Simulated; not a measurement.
# Charge state +1 of Bi_Si in SiC (P6_3mc)

Wanted: the geometry of Bi_Si at charge +1 in SiC (P6_3mc), and the states that it brings. We take a cell of 108 host atoms with 1 Si taken out and 1 Bi put in.

Main program and level: unnamed code; plane-wave PAW DFT, r2SCAN; relaxation and single points of a defect supercell at fixed charge in a uniform background.

## 1. Starting point

The cell holds 108 atoms: 53 Si, 54 C and 1 Bi. Cell: a = 9.236 Å, b = 9.236 Å, c = 15.108 Å, α = 90.0°, β = 90.0°, γ = 120.0°. It derives from SiC (space group P6_3mc). Nearest the centre at fractional (0.667, 0.667, 0.500): Bi101 at 0.00 Å, C71 at 1.89 Å, C107 at 1.89 Å, C59 at 1.89 Å, C104 at 1.89 Å, Si77 at 3.08 Å, Si53 at 3.08 Å, Si5 at 3.08 Å. The cell carries charge +1.

Known beforehand: the electronic dielectric constant, (7.09, 7.09, 7.35), and the static one, (10.43, 10.43, 10.95), computed on the host (DFPT, PBEsol, on the r2SCAN cell), and a cell off the functional's own equilibrium shifts the ionic part.

The cell's shortest repeat is 9.2 Å.

## 2. Relaxing the atoms, r2SCAN

Each atom starts 0.05 Å or so off its site in a random direction: a symmetric start keeps its symmetry, and would miss off-centre moves and Jahn–Teller distortions. Forces are taken at one point at (¼, ¼, ¼). The cell holds 1 electron fewer than the neutral one, with a uniform background that keeps it neutral on the whole.

Contents of qp1.relax/input.yaml:

```yaml
crystal:
  lattice:
    - [9.23599493, 0.0, 0.0]
    - [-4.61799746, 7.99860624, 0.0]
    - [0.0, 0.0, 15.1078644]
  atoms:
    - { symbol: Si, position: [0.11111111, 0.22222222, 0.8329854] }
    - { symbol: Si, position: [0.22222222, 0.11111111, 0.3329854] }
[... 2 atom lines left out ...]
    - { symbol: Si, position: [0.0, 0.0, 0.49972248] }
[... 2 atom lines left out ...]
    - { symbol: C, position: [0.0, 0.0, 0.37436694] }
[... 2 atom lines left out ...]
    - { symbol: C, position: [0.22222222, 0.11111111, 0.54152848] }
[... 2 atom lines left out ...]
    - { symbol: Si, position: [0.22222222, 0.44444444, 0.3329854] }
    - { symbol: Si, position: [0.22222222, 0.44444444, 0.66650102] }
[... 7 atom lines left out ...]
    - { symbol: C, position: [0.22222222, 0.44444444, 0.54152848] }
[... 5 atom lines left out ...]
    - { symbol: Si, position: [0.0, 0.66666667, 0.49972248] }
[... 2 atom lines left out ...]
    - { symbol: C, position: [0.0, 0.66666667, 0.37436694] }
    - { symbol: C, position: [0.11111111, 0.88888889, 0.70799668] }
[... 1 atom line left out ...]
    - { symbol: C, position: [0.22222222, 0.77777778, 0.54152848] }
[... 5 atom lines left out ...]
    - { symbol: Si, position: [0.33333333, 0.0, 0.49972248] }
[... 3 atom lines left out ...]
    - { symbol: C, position: [0.44444444, 0.22222222, 0.70799668] }
[... 1 atom line left out ...]
    - { symbol: C, position: [0.55555556, 0.11111111, 0.54152848] }
[... 2 atom lines left out ...]
    - { symbol: Si, position: [0.55555556, 0.44444444, 0.3329854] }
    - { symbol: Si, position: [0.55555556, 0.44444444, 0.66650102] }
[... 1 atom line left out ...]
    - { symbol: Si, position: [0.33333333, 0.33333333, 0.49972248] }
[... 2 atom lines left out ...]
    - { symbol: C, position: [0.33333333, 0.33333333, 0.37436694] }
    - { symbol: C, position: [0.44444444, 0.55555556, 0.70799668] }
    - { symbol: C, position: [0.55555556, 0.44444444, 0.20799668] }
    - { symbol: C, position: [0.55555556, 0.44444444, 0.54152848] }
[... 2 atom lines left out ...]
    - { symbol: Si, position: [0.55555556, 0.77777778, 0.3329854] }
    - { symbol: Si, position: [0.55555556, 0.77777778, 0.66650102] }
[... 1 atom line left out ...]
    - { symbol: Si, position: [0.33333333, 0.66666667, 0.49972248] }
[... 2 atom lines left out ...]
    - { symbol: C, position: [0.33333333, 0.66666667, 0.37436694] }
    - { symbol: C, position: [0.44444444, 0.88888889, 0.70799668] }
    - { symbol: C, position: [0.55555556, 0.77777778, 0.20799668] }
    - { symbol: C, position: [0.55555556, 0.77777778, 0.54152848] }
[... 2 atom lines left out ...]
    - { symbol: Si, position: [0.88888889, 0.11111111, 0.3329854] }
    - { symbol: Si, position: [0.88888889, 0.11111111, 0.66650102] }
[... 1 atom line left out ...]
    - { symbol: Si, position: [0.66666667, 0.0, 0.49972248] }
[... 2 atom lines left out ...]
    - { symbol: C, position: [0.66666667, 0.0, 0.37436694] }
[... 2 atom lines left out ...]
    - { symbol: C, position: [0.88888889, 0.11111111, 0.54152848] }
[... 2 atom lines left out ...]
    - { symbol: Si, position: [0.88888889, 0.44444444, 0.3329854] }
    - { symbol: Si, position: [0.88888889, 0.44444444, 0.66650102] }
[... 1 atom line left out ...]
    - { symbol: Si, position: [0.66666667, 0.33333333, 0.49972248] }
[... 2 atom lines left out ...]
    - { symbol: C, position: [0.66666667, 0.33333333, 0.37436694] }
    - { symbol: C, position: [0.77777778, 0.55555556, 0.70799668] }
[... 1 atom line left out ...]
    - { symbol: C, position: [0.88888889, 0.44444444, 0.54152848] }
[... 2 atom lines left out ...]
    - { symbol: Si, position: [0.88888889, 0.77777778, 0.3329854] }
    - { symbol: Si, position: [0.88888889, 0.77777778, 0.66650102] }
[... 1 atom line left out ...]
    - { symbol: Bi, position: [0.66666667, 0.66666667, 0.49972248] }
[... 2 atom lines left out ...]
    - { symbol: C, position: [0.66666667, 0.66666667, 0.37436694] }
    - { symbol: C, position: [0.77777778, 0.88888889, 0.70799668] }
    - { symbol: C, position: [0.88888889, 0.77777778, 0.20799668] }
    - { symbol: C, position: [0.88888889, 0.77777778, 0.54152848] }
    - { symbol: C, position: [0.77777778, 0.88888889, 0.04152848] }
  host:
    repeats: [3, 3, 1]
    atoms:
      - { symbol: Si, position: [0.33333333, 0.66666667, 0.8329854] }
      - { symbol: Si, position: [0.66666667, 0.33333333, 0.3329854] }
      # ... 10 more atoms of the perfect host
total_charge: 1
basis:
  ecutwfc: 500
  xc_grid: 2
hamiltonian:
  xc: r2scan
  pseudopotentials: { kind: paw, paw: { folder: soft_1 } }
kpoints:
  mp_grid: { grid: [1, 1, 1], shift: [0.25, 0.25, 0.25] }
scf:
  occupations: { method: fixed }
  max_iter: 80
output:
  forces: true
  charged_corrections:
    epsilon: [7.09, 7.09, 7.35]
    static_epsilon: [10.43, 10.43, 10.95]
    defect_position: [0.666667, 0.666667, 0.499722]
relax:
  f_tol: 0.02
  max_steps: 80
  random_displacement: { amplitude: 0.05, seed: 599 }
checkpoint:
  write: "../qp1.relax.run"
  compress: false
  write_wavefunctions: true
  write_every: 100000
```

Command:

```bash
$ dft run input.yaml --threads 4 --pin off --max-ram 15073MiB --backend cpu --events-out ev --progress --plain --runs-dir out
```

Numbers of over 12 decimals in the logs are rounded to 6 here.

Log:

```text
[... repeated set-up lines and file paths are left out, and long positions are rounded to six places ...]
Engine: dft, aarch64-unknown-linux-gnu
Pseudopotentials: kind: paw
Pseudopotential: Si, paw, valence charge 4, recommended cutoff 500 eV (meta_gga), soft_1/Si.paw
Pseudopotential: C, paw, valence charge 4, recommended cutoff 500 eV (meta_gga), soft_1/C.paw
Pseudopotential: Bi, paw, valence charge 15, recommended cutoff 500 eV (meta_gga), soft_1/Bi.paw
Functional definition: r2SCAN
  parameter k0 = 0.174
  parameter k1 = 0.065
  parameter a1 = 4.9479
  exchange = r2scan_x(k0 = k0, k1 = k1, a1 = a1)
  correlation = r2scan_c
Crystal: 108 atoms, lattice volume = 1116.095 Å³
Basis set: ecut = 500 eV, 28399 PW (Γ), exchange–correlation on 144×144×240 points (8 copies of the dense FFT grid, shifted against one another)
Bands: 329, of which v1, the nominal top of the filled ones, is band 221 counted from 1 (220 counted from 0)
Symmetry: 1 space group operations
k-points: 1
Non-local potential: Si, projectors of the file, l = 0: 2, l = 1: 2, l = 2: 1
Non-local potential: C, projectors of the file, l = 0: 2, l = 1: 2, l = 2: 1
Non-local potential: Bi, projectors of the file, l = 0: 2, l = 1: 2, l = 2: 2, l = 3: 1
PAW form: soft (Blöchl's): semilocal exchange-correlation on the pseudo side does not see the compensation charge
PAW frozen core: Si, regenerated for the run's functional (the file was generated under x = pbe(κ = 0.804, μ = 0.219515), c = pbe(β = 0.066725))
PAW frozen core: C, regenerated for the run's functional (the file was generated under x = pbe(κ = 0.804, μ = 0.219515), c = pbe(β = 0.066725))
PAW frozen core: Bi, regenerated for the run's functional (the file was generated under x = pbe(κ = 0.804, μ = 0.219515), c = pbe(β = 0.066725))
PAW one-centre angular grid: Si, 302 points (default); XC on 160 Gauss nodes
PAW one-centre angular grid: C, 302 points (default); XC on 219 of its mesh's 2255 points in the sphere
PAW one-centre angular grid: Bi, 590 points (default); XC on 160 Gauss nodes
Initial density: superposition of atomic densities (chi_scale 0.1, normalization cell, long waves kept (reshape's long-wave potential 0.05 eV rms))
Initial wavefunctions: pseudopotential atomic-orbital guess
Functional: x = r2scan, c = r2scan; τ floored in thin density (d = 2e-4 eV/Å³)
SCF iter   1: F=—  HF=-59969.210171 eV  |F-HF|=—  |Δ(HF+E_count)|=         —  Δρ=1.34e-1  dr2=2.48e2  dr2_τ=2.82e1  ethr=3.10e-3  ⟨swp⟩=5.0  Hψ=1121  notcnv=0  defer=104
preconditioner: auto → Resta (q_TF=auto, 2.338 Å⁻¹)  ε∞=3.8  [insulator: Δε(μ)=4.350 eV  Ē_g=14.061 eV  n_scr=244 (ndim 8)  ℏωp=23.4 eV  f_vac=0.000  ε∞_Penn≈3.8]
SCF iter   2: F=—  HF=-59906.535150 eV  |F-HF|=—  |Δ(HF+E_count)|=    6.27e1  Δρ=4.91e-2  dr2=2.53e1  dr2_τ=2.85e0  ethr=3.10e-3  ⟨swp⟩=3.0  Hψ=683  notcnv=0  defer=104
SCF iter   3: F=—  HF=-59908.087492 eV  |F-HF|=—  |Δ(HF+E_count)|=    1.55e0  Δρ=1.88e-2  dr2=2.61e0  dr2_τ=8.62e-2  ethr=3.10e-3  ⟨swp⟩=2.0  Hψ=446  notcnv=0  defer=104
SCF iter   4: F=—  HF=-59908.571875 eV  |F-HF|=—  |Δ(HF+E_count)|=   4.84e-1  Δρ=1.73e-3  dr2=2.28e-2  dr2_τ=2.78e-3  ethr=5.90e-4  ⟨swp⟩=3.0  Hψ=449  notcnv=0  defer=106
SCF iter   5: F=—  HF=-59908.574568 eV  |F-HF|=—  |Δ(HF+E_count)|=   2.69e-3  Δρ=4.44e-4  dr2=2.69e-3  dr2_τ=2.53e-4  ethr=5.16e-6  ⟨swp⟩=3.0  Hψ=446  notcnv=0  defer=106
SCF iter   6: F=—  HF=-59908.574321 eV  |F-HF|=—  |Δ(HF+E_count)|=   2.47e-4  Δρ=1.31e-4  dr2=2.35e-4  dr2_τ=2.64e-5  ethr=6.09e-7  ⟨swp⟩=2.0  Hψ=545  notcnv=0  defer=106
SCF iter   7: F=-59908.574318 eV  HF=-59908.574317 eV  |F-HF|=9.72e-7  |Δ(HF+E_count)|=   4.46e-6  Δρ=3.20e-5  dr2=8.98e-6  dr2_τ=6.72e-7  ethr=2.26e-9  ⟨swp⟩=4.0  Hψ=1379  notcnv=0
SCF 1 converged in 7 iterations: F = -59908.574318 eV  dr2 = 8.98e-6
  greatest PAW one-centre occupation: 0.988 electrons in one spin orbital (limit 2), on the Bi atom at site 100 (counted from 0), in its partial waves of l = 2
relax step   1: F+E_penalty+E_count = -59908.57431752 eV  Δ(F+E_penalty+E_count) = +0.000e0 eV  max|allowed force component| = 1.022e1 eV/Å  Δτ_max = 0.0000 Å  (7 SCF iters, dr2 threshold 1.00e-5 eV, accepted)
[... the SCF cycles and remarks between the steps are left out from here to the last step ...]
relax step   2: F+E_penalty+E_count = -59914.62177952 eV  Δ(F+E_penalty+E_count) = -6.047e0 eV  max|allowed force component| = 2.260e0 eV/Å  Δτ_max = 0.1981 Å  (6 SCF iters, dr2 threshold 1.00e-4 eV, accepted)
relax step   3: F+E_penalty+E_count = -59915.82334247 eV  Δ(F+E_penalty+E_count) = -1.202e0 eV  max|allowed force component| = 2.998e-1 eV/Å  Δτ_max = 0.0684 Å  (6 SCF iters, dr2 threshold 1.00e-4 eV, accepted)
relax step   4: F+E_penalty+E_count = -59915.83295973 eV  Δ(F+E_penalty+E_count) = -9.617e-3 eV  max|allowed force component| = 4.096e-2 eV/Å  Δτ_max = 0.0195 Å  (5 SCF iters, dr2 threshold 5.62e-6 eV, accepted)
SCF iter   1: F=—  HF=-59915.833794 eV  |F-HF|=—  |Δ(HF+E_count)|=         —  Δρ=1.68e-4  dr2=3.07e-4  dr2_τ=3.26e-4  ethr=8.83e-7  ⟨swp⟩=5.0  Hψ=624  notcnv=0  defer=106
SCF iter   2: F=—  HF=-59915.833832 eV  |F-HF|=—  |Δ(HF+E_count)|=   3.74e-5  Δρ=9.10e-5  dr2=8.46e-5  dr2_τ=8.72e-7  ethr=6.96e-8  ⟨swp⟩=2.0  Hψ=495  notcnv=0  defer=106
SCF iter   3: F=—  HF=-59915.833375 eV  |F-HF|=—  |Δ(HF+E_count)|=   4.57e-4  Δρ=1.61e-5  dr2=2.08e-6  dr2_τ=2.78e-7  ethr=1.91e-8  ⟨swp⟩=2.0  Hψ=433  notcnv=0  defer=103
SCF iter   4: F=—  HF=-59915.833375 eV  |F-HF|=—  |Δ(HF+E_count)|=   6.52e-7  Δρ=4.78e-6  dr2=1.73e-7  dr2_τ=8.08e-9  ethr=4.71e-10  ⟨swp⟩=2.0  Hψ=448  notcnv=0  defer=103
SCF iter   5: F=-59915.833375 eV  HF=-59915.833375 eV  |F-HF|=1.12e-8  |Δ(HF+E_count)|=   9.60e-8  Δρ=1.20e-6  dr2=2.09e-8  dr2_τ=2.50e-9  ethr=2.26e-11  ⟨swp⟩=4.0  Hψ=937  notcnv=0
SCF 5 converged in 5 iterations: F = -59915.833375 eV  dr2 = 2.09e-8
relax step   5: F+E_penalty+E_count = -59915.83337525 eV  Δ(F+E_penalty+E_count) = -4.155e-4 eV  max|allowed force component| = 1.578e-2 eV/Å  Δτ_max = 0.0023 Å  (5 SCF iters, accepted)
NSCF: frozen V_eff on 1 k-points
the band table was solved once a step of the walk had ended and its energy, with any forces and stress, was formed, with the checks that follow a solve (1750 applications of the Hamiltonian). They found nothing against the state; [...]
iter 1 solved again at ethr=4.76e-12 eV; its pass at ethr=3.10e-3 eV (dr2=2.10e-8 eV) is discarded
SCF iter   1: F=—  HF=-59915.833375 eV  |F-HF|=—  |Δ(HF+E_count)|=         —  Δρ=1.20e-6  dr2=2.10e-8  dr2_τ=2.50e-9  ethr=4.76e-12  ⟨swp⟩=1.0  Hψ=915  notcnv=0
SCF iter   2: F=-59915.833375 eV  HF=-59915.833375 eV  |F-HF|=1.11e-9  |Δ(HF+E_count)|=   2.11e-9  Δρ=4.31e-7  dr2=1.71e-9  dr2_τ=2.87e-10  ethr=4.75e-12  ⟨swp⟩=3.0  Hψ=770  notcnv=0
SCF 6 converged in 2 iterations: F = -59915.833375 eV  dr2 = 1.71e-9
NSCF: frozen V_eff on 1 k-points
the band table was solved once a step of the walk had ended and its energy, with any forces and stress, was formed, with the checks that follow a solve (1052 applications of the Hamiltonian). They found nothing against the state; [...]
SCF converged after 2 iterations
Free energy (F): -59915.833375 eV
Harris-Foulkes:  -59915.833375 eV  (|F-HF|=1.11e-9)
Internal energy: -59915.833375 eV  (E = F + TS)
E sigma→0 (E₀):  -59915.833375 eV
Fermi energy:    9.366008 eV
--- Per-component energies (eV) ---
  E_band       = 1317.285812
  E_kinetic    = 7425.837872
  E_local      = -6741.568681  (includes V_loc(G=0)·N_el)
  E_nonlocal   = 2770.507959
  E_hartree    = 2408.996481
  E_xc         = -5559.807749
  E_vxc        = -6443.340179  (∫ρ·V_xc dr)
  E_paw        = -43649.881696  (= ΣΔE_a)
  E_vpaw       = -814.253378  (= ΣTr[D̂ρ^β])
  E_aug_tail   = 0.000917  (compensation charges beyond the density's cutoff)
  E_vtau       = 302.108296  (kinetic-family band-sum trace: ∫τ·v_τ [+ j·A + Jᵃ·Aᵃ] dr)
  E_ewald      = -16565.405097
  E_core_change = -4.513382  (= ΣΔE_core)
  E_smearing   = -0.000000  (= −TS)
  E_closure    = -0.000000  (closes the sum)
  E_deformation_potential = 18.317105  (in the stress; not in F)
  Σ components = -59915.833375   (vs F -59915.833375, Δ=0.00e0)
--- Forces (eV/Å), atoms counted from 1 ---
  atom   1  Si    -0.00323550    -0.00109414     0.00103342
  atom   2  Si    -0.00085143     0.00014179    -0.00257115
  [... 2 atoms left out ...]
  atom   5  Si    -0.00010419    -0.00202183    -0.00202049
  [... 47 atoms left out ...]
  atom  53  Si    -0.00022553    -0.00052571    -0.00111861
  [... 5 atoms left out ...]
  atom  59  C      0.00175134     0.00007611     0.00030532
  [... 5 atoms left out ...]
  atom  65  Si    -0.00201049    -0.00048504    -0.00009948
  [... 5 atoms left out ...]
  atom  71  C     -0.00332929     0.00132070    -0.00235723
  [... 5 atoms left out ...]
  atom  77  Si    -0.00120455     0.00170484    -0.00197211
  [... 11 atoms left out ...]
  atom  89  Si    -0.00114829     0.00324702    -0.00385490
  [... 11 atoms left out ...]
  atom 101  Bi     0.01576293    -0.01002813    -0.01544723
  [... 2 atoms left out ...]
  atom 104  C      0.00014513     0.00132001     0.00423756
  [... 2 atoms left out ...]
  atom 107  C      0.00150587     0.00014753    -0.00126791
  [... 1 atom left out ...]
  max |Σ_I F_I| component: 3.48e-2 eV/Å
--- Charged-cell corrections in eV (Makov–Payne, q = +1.000 e, ε = [10.430, 10.430, 10.950]) ---
  F (periodic)     = -59915.833375  (uncorrected; the corrections below are reported, never added to it)
  E_corr1          = +0.166523  (monopole, q²α_M/2ε̄L, of the cell on which ε is isotropic)
  F Makov-Payne    = -59915.666853  (F + E_corr1; no measured alignment; for a localised charge, not one spread in a band: unchecked)
  no potential alignment in this run, which stands beside a crystal: run the host's input off dft write-host-input, and read the two finished runs by dft place-levels (neither reads a slab, a wire or a sheet, whose cell leaves a vacuum)
--- Band table (eV) ---
  k-point 0: bands = ["-14.1107", "-14.1046", "-14.0942", "-13.9214", [... 321 left out ...] "18.3490", "18.3718", "18.3956", "18.4357"]
--- Relaxed structure (5 steps of the walk, 5 accepted, 0 SCFs on fresh bases) ---
  F+E_penalty+E_count = -59915.83337525 eV   max|allowed force component| = 1.578e-2 eV/Å
  atoms:
    - { symbol: Si, position: [0.111281, 0.222109, 0.833112] }
    - { symbol: Si, position: [0.221832, 0.111435, 0.331817] }
    [... 2 atoms left out ...]
    - { symbol: Si, position: [0.005298, 0.006841, 0.499196] }
    [... 47 atoms left out ...]
    - { symbol: Si, position: [0.326639, 0.328181, 0.499171] }
    [... 5 atoms left out ...]
    - { symbol: C, position: [0.539237, 0.415744, 0.547085] }
    [... 5 atoms left out ...]
    - { symbol: Si, position: [0.327597, 0.667533, 0.499423] }
    [... 5 atoms left out ...]
    - { symbol: C, position: [0.542057, 0.791410, 0.547132] }
    [... 5 atoms left out ...]
    - { symbol: Si, position: [0.665904, 0.005849, 0.499435] }
    [... 11 atoms left out ...]
    - { symbol: Si, position: [0.665112, 0.327591, 0.499372] }
    [... 11 atoms left out ...]
    - { symbol: Bi, position: [0.667037, 0.666594, 0.499290] }
    [... 2 atoms left out ...]
    - { symbol: C, position: [0.665712, 0.667416, 0.357688] }
    [... 2 atoms left out ...]
    - { symbol: C, position: [0.917843, 0.794289, 0.547175] }
    [... 1 atom left out ...]
```

The job ended after 3 min (4 threads of Arm Neoverse V1, shared host; peak memory 3.1 GiB; 11 min of CPU time).

Step by step:

| step | energy less that of the first step (eV) | largest force component (eV/Å) |
| --- | --- | --- |
| 1 | 0.0000 | 10.2219 |
| 2 | -6.0475 | 2.2604 |
| 3 | -7.2490 | 0.2998 |
| 4 | -7.2586 | 0.0410 |
| 5 | -7.2591 | 0.0158 |

The atoms that moved most (Å, from the sites as typed, ahead of the random displacement, the mean shift of all atoms taken out):

```csv
atom,dx,dy,dz,length
C107,0.194,0.130,0.089,0.250
C104,-0.009,0.004,-0.248,0.249
C59,-0.015,-0.232,0.088,0.248
C71,-0.184,0.107,0.088,0.231
Si62,-0.043,0.024,-0.071,0.086
Si50,-0.008,-0.041,-0.073,0.083
Si98,0.030,0.026,-0.073,0.083
Si99,0.034,0.022,0.070,0.080
```

The largest force component ends at 0.0158 eV/Å, within the tolerance of 0.02 eV/Å. The energy fell by 7.26 eV, counted from the randomly displaced start.

Neighbours of Bi101 at the end:

```csv
atom,distance (Å)
C71,2.125
C59,2.133
C107,2.133
C104,2.139
Si29,3.122
Si89,3.122
Si5,3.133
Si53,3.135
Si77,3.139
Si65,3.139
Si98,3.160
Si50,3.162
Si99,3.163
Si51,3.164
Si63,3.164
Si62,3.171
```

(Part 1 of 2 ends here.)

[Logs are printed without paths, hosts, clocks, repeated set-up lines and the standing remarks that a program may print on its own settings, such as how far it seeks lower states.]

[Hosts, paths, dates, database ids (printed as entryN), source tags and the programs' standing remarks are cut or masked in the printed files.]

[A defect's name tells the site on which it was built; relaxed atoms can leave that site.]

[For some hosts the program warned that the k-mesh of the response run may be too coarse for force constants and the static dielectric constant; such warnings are not shown here.]
